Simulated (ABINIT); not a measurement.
# TlBr (Pm-3m): G0W0 with ABINIT, start to end

Wanted: ground state, empty states, screening and self-energy for TlBr (Pm-3m).

Calculated with ABINIT 10.8.3; PBE and many-body steps on it, plane waves.

## (1) The structure

Symmetry: Pm-3m, No. 221, cubic system. The conventional cell has a = 3.980 Å, b = 3.980 Å, c = 3.980 Å, α = 90.00°, β = 90.00°, γ = 90.00°. Nearest to Tl lie 8 Br at 3.45 Å. Br has 8 Tl at 3.45 Å nearest. Farther neighbours and most contacts between anions are not listed.

The cell and positions come from the Crystallography Open Database and are kept as given unless a step says otherwise. Spin-orbit coupling is left out unless a step names it.

## (2) Ground state

This step: ABINIT 10.8.3; DFT, PBE, plane waves, norm-conserving pseudopotentials.

The ground-state density comes first.

File run.abi:

```
acell 3*1.0 Angstrom
rprim 
  3.980000000000 0.000000000000 0.000000000000
  0.000000000000 3.980000000000 0.000000000000
  0.000000000000 0.000000000000 3.980000000000
ntypat 2
znucl 81 35
natom 2
typat 1 2
xred 
  0.000000000000 0.000000000000 0.000000000000
  0.500000000000 0.500000000000 0.500000000000
pp_dirpath "pseudos"
pseudos "Tl.upf, Br.upf"
ecut 34
ngkpt 6 6 6
nshiftk 1
shiftk 0 0 0
kptopt 1
chksymbreak 0
nband 24
occopt 1
tolvrs 1e-10
nstep 60
prtwf 0
optforces 0
optstress 0
indata_prefix "in"
outdata_prefix "out"
tmpdata_prefix "tmp"
```

Run with:

```bash
$ OMP_NUM_THREADS=1 mpirun -n 4 abinit run.abi > log
```

Numbers of over 12 decimals in the logs are rounded to 6 here.

The program printed:

```text
.Version 10.8.3 of ABINIT. v10.8.2 released Aug 2026.

 Symmetries : space group Pm -3 m (#221); Bravais cP (primitive cubic)
================================================================================
 Values of the parameters that define the memory need of the present run
     intxc =       0    ionmov =       0      iscf =       7    lmnmax =       7
     lnmax =       7     mgfft =      40  mpssoang =       4    mqgrid =    3001
     natom =       2  nloc_mem =       1    nspden =       1   nspinor =       1
    nsppol =       1      nsym =      48    n1xccc =    2501    ntypat =       2
    occopt =       1   xclevel =       2
-    mband =          24        mffmem =           1         mkmem =           5
       mpw =        4052          nfft =       64000          nkpt =          20
================================================================================
  Rough estimation (10% accuracy) of disk space for files :
================================================================================

--------------------------------------------------------------------------------
------------- Echo of variables that govern the present computation ------------
--------------------------------------------------------------------------------
 -outvars: echo values of preprocessed input variables --------
            acell      1.8897261259E+00  1.8897261259E+00  1.8897261259E+00 Bohr

      chksymbreak           0
             ecut      3.40000000E+01 Hartree
-          fftalg         312

              ixc     -101130
              kpt      0.00000000E+00  0.00000000E+00  0.00000000E+00
                       1.66666667E-01  0.00000000E+00  0.00000000E+00
                       3.33333333E-01  0.00000000E+00  0.00000000E+00
                       5.00000000E-01  0.00000000E+00  0.00000000E+00
                       1.66666667E-01  1.66666667E-01  0.00000000E+00
                       3.33333333E-01  1.66666667E-01  0.00000000E+00
                       5.00000000E-01  1.66666667E-01  0.00000000E+00
                       3.33333333E-01  3.33333333E-01  0.00000000E+00
                       5.00000000E-01  3.33333333E-01  0.00000000E+00
   [... 9 further rows ...]
                       5.00000000E-01  5.00000000E-01  3.33333333E-01
                       5.00000000E-01  5.00000000E-01  5.00000000E-01
         kptrlatt        6    0    0      0    6    0      0    0    6
          kptrlen      4.51266599E+01
P           mkmem           5
            natom           2
            nband          24
            ngfft          40      40      40
             nkpt          20
            nstep          60
             nsym          48
           ntypat           2
              occ      2.000000  2.000000  2.000000  2.000000  2.000000  2.000000
                       2.000000  2.000000  2.000000  2.000000  2.000000  2.000000
                       2.000000  2.000000  2.000000  2.000000  2.000000  2.000000
                       2.000000  0.000000  0.000000  0.000000  0.000000  0.000000
        optforces           0
        optstress           0
            prtwf           0
            rprim      3.9800000000E+00  0.0000000000E+00  0.0000000000E+00
[...]
spgroup         221

           tolvrs      1.00000000E-10

             xred      0.0000000000E+00  0.0000000000E+00  0.0000000000E+00
[...]
znucl       81.00000   35.00000

================================================================================

 chkinp: Checking input parameters for consistency.

================================================================================
== DATASET  1 ==================================================================
-   mpi_nproc: 4, omp_nthreads: 1 (-1 if OMP is not activated)

--- !DatasetInfo
iteration_state: {dtset: 1, }
dimensions: {natom: 2, nkpt: 20, mband: 24, nsppol: 1, nspinor: 1, nspden: 1, mpw: 4052, }
cutoff_energies: {ecut:  34.0, pawecutdg:  -1.0, }
electrons: {nelect:   3.80000000E+01, charge:   0.00000000E+00, occopt:   1.00000000E+00, tsmear:   1.00000000E-02, }

 Real(R)+Recip(G) space primitive vectors, cartesian coordinates (Bohr,Bohr^-1):
 R(1)=  7.5211100  0.0000000  0.0000000  G(1)=  0.1329591  0.0000000  0.0000000
 R(2)=  0.0000000  7.5211100  0.0000000  G(2)=  0.0000000  0.1329591  0.0000000
 R(3)=  0.0000000  0.0000000  7.5211100  G(3)=  0.0000000  0.0000000  0.1329591
 Unit cell volume ucvol=  4.2544735E+02 bohr^3
 Angles (23,13,12)=  9.00000000E+01  9.00000000E+01  9.00000000E+01 degrees

 getcut: wavevector=  0.0000  0.0000  0.0000  ngfft=  40  40  40
         ecut(hartree)=     34.000   => boxcut(ratio)=   2.02616

--- Pseudopotential description ------------------------------------------------
- Tl Generated using ONCVPSP code by D. R. Hamann
- 81.00000  21.00000  220201                  znucl, zion, pspdat
12 -101130 3 -1 2026                          pspcod,pspxc,lmax,lloc,mmax
     nproj     2     2     2     1
  pspatm : epsatm=   25.91746799
         --- l  ekb(1:nproj) -->
[...]
3    7.670230
 pspatm: atomic psp has been read  and splines computed

- Br Generated using ONCVPSP code by D. R. Hamann
- 35.00000  17.00000  171031                  znucl, zion, pspdat
12 -101130 2 -1 1098                          pspcod,pspxc,lmax,lloc,mmax
     nproj     2     2     2     0
  pspatm : epsatm=   32.00824270
         --- l  ekb(1:nproj) -->
[...]
2   -9.090900   -4.055053
 pspatm: atomic psp has been read  and splines computed

   2.20117701E+03                                ecore*ucvol(ha*bohr**3)
--------------------------------------------------------------------------------

_setup2: Arith. and geom. avg. npw (full set) are    4029.292    4029.272

================================================================================

--- !BeginCycle
iteration_state: {dtset: 1, }
solver: {iscf: 7, nstep: 60, nline: 4, wfoptalg: 0, }
tolerances: {tolvrs: 1.00E-10, }

     iter   Etot(hartree)      deltaE(h)  residm     vres2
 ETOT  1  -326.29565021150    -3.263E+02 2.630E-01 9.633E+01
 ETOT  2  -326.49110814108    -1.955E-01 1.140E-02 8.344E+00
 ETOT  3  -326.49341046283    -2.302E-03 1.004E-03 2.155E-01
 ETOT  4  -326.49345603919    -4.558E-05 1.602E-03 8.047E-02
 ETOT  5  -326.49346659537    -1.056E-05 3.218E-04 1.979E-03
 ETOT  6  -326.49346737206    -7.767E-07 5.520E-04 8.226E-05
 ETOT  7  -326.49346738454    -1.248E-08 1.319E-04 8.915E-07
 ETOT  8  -326.49346738471    -1.662E-10 4.111E-04 1.951E-08
 ETOT  9  -326.49346738471    -1.535E-12 1.088E-04 9.113E-10
 ETOT 10  -326.49346738471     2.672E-12 2.340E-04 1.681E-11

 At SCF step   10       vres2   =  1.68E-11 < tolvrs=  1.00E-10 =>converged.

--- !ResultsGS
iteration_state: {dtset: 1, }
comment   : Summary of ground state results
lattice_vectors:
- [  7.5211100,   0.0000000,   0.0000000, ]
- [  0.0000000,   7.5211100,   0.0000000, ]
- [  0.0000000,   0.0000000,   7.5211100, ]
lattice_lengths: [   7.52111,    7.52111,    7.52111, ]
lattice_angles: [ 90.000,  90.000,  90.000, ] # degrees, (23, 13, 12)
lattice_volume:   4.2544735E+02
convergence: {deltae:  2.672E-12, res2:  1.681E-11, residm:  2.340E-04, diffor:  0.000E+00, }
etotal    :  -3.26493467E+02
entropy   :   0.00000000E+00
fermie    :   1.40602578E-01
cartesian_stress_tensor: null
pressure_GPa: null
xred      :
- [  0.0000E+00,   0.0000E+00,   0.0000E+00, Tl]
- [  5.0000E-01,   5.0000E-01,   5.0000E-01, Br]
cartesian_forces: null
force_length_stats: {min: null, max: null, mean: null, }

 Integrated electronic density in atomic spheres:
 ------------------------------------------------
 Atom  Sphere_radius  Integrated_density
    1        2.00000         17.33463539
    2        2.00000         14.19170026
================================================================================

 ----iterations are completed or convergence reached----

 Mean square residual over all n,k,spin=   87.046E-08; max=  23.395E-05
 reduced coordinates (array xred) for    2 atoms
       0.000000000000      0.000000000000      0.000000000000
       0.500000000000      0.500000000000      0.500000000000
 rms dE/dt=  0.0000E+00; max dE/dt=  0.0000E+00; dE/dt below (all hartree)
    1       0.000000000000      0.000000000000      0.000000000000
    2       0.000000000000      0.000000000000      0.000000000000

 cartesian coordinates (angstrom) at end:
    1      0.000000     0.000000     0.000000
    2      1.990000     1.990000     1.990000
 length scales=  1.889726125908  1.889726125908  1.889726125908 bohr
              =  1.000000000000  1.000000000000  1.000000000000 angstroms
 prteigrs : about to open file out_EIG
 Fermi (or HOMO) energy (hartree) =   0.14060   Average Vxc (hartree)=  -0.34822
 Eigenvalues (hartree) for nkpt=  20  k points:
 kpt#   1, nband= 24, wtk=  0.00463, kpt=  0.0000  0.0000  0.0000 (reduced coord)
  -4.46988   -2.45276   -2.45276   -2.45276   -2.04517   -2.04517   -2.04517   -2.04516
  -2.04516   -0.36422   -0.23094   -0.23094   -0.22448   -0.22448   -0.22448   -0.03016
   0.09279    0.09279    0.09279    0.39857    0.39857    0.40627    0.40627    0.40627
 prteigrs : prtvol=0 or 1, do not print more k-points.

--- !EnergyTerms
iteration_state     : {dtset: 1, }
comment             : Components of total free energy in Hartree
kinetic             :  1.32442376936394E+02
hartree             :  9.21343225457678E+01
xc                  : -5.66693693132430E+01
Ewald energy        : -1.75759259554774E+02
psp_core            :  5.17379419602164E+00
local_psp           : -2.81665086809098E+02
non_local_psp       : -4.21502453857752E+01
total_energy        : -3.26493467384706E+02
total_energy_eV     : -8.88433984779484E+03
band_energy         : -4.66096688406465E+01

== END DATASET(S) ==============================================================
================================================================================

 -outvars: echo values of variables after computation  --------
           etotal     -3.2649346738E+02
            nband          24
             nkpt          20
          spgroup         221
 [... the other variables as echoed above ...]

 Calculation completed.
```

The job ended after 19 s (4 MPI ranks of Arm Neoverse V1, shared host; peak memory 0.31 GiB).

This step gave:

```
total energy               : -8884.3398 eV
gap                        : 1.863 eV
k of the valence top       : 0.5, 0, 0
k of the conduction bottom : 0.5, 0, 0
least direct gap           : 1.863 eV
```

The gap is direct, at (0.500, 0.000, 0.000).

(Part 1 of 3 ends here.)

[Paths, hosts, dates, memory and timing lines, banners, echoed tables and standing remarks are left out of the program output.]

[Logs are printed without paths, hosts, clocks, repeated set-up lines and the standing remarks that a program may print on its own settings, such as how far it seeks lower states.]

[Runs of the session that timed out or met a known fault of the program may be left out.]

[Hosts, paths, dates, database ids (printed as entryN), source tags and the programs' standing remarks are cut or masked in the printed files.]

[G0W0 gaps are taken among the corrected bands and points alone; a level outside them can change the order at an edge.]

[Where the unnamed code stands beside ABINIT at settings called matched, ABINIT's density can come from a denser mesh and the files from another edition; pairs whose starting gaps differed by over 0.03 eV were left out, so agreement reads better than it is.]
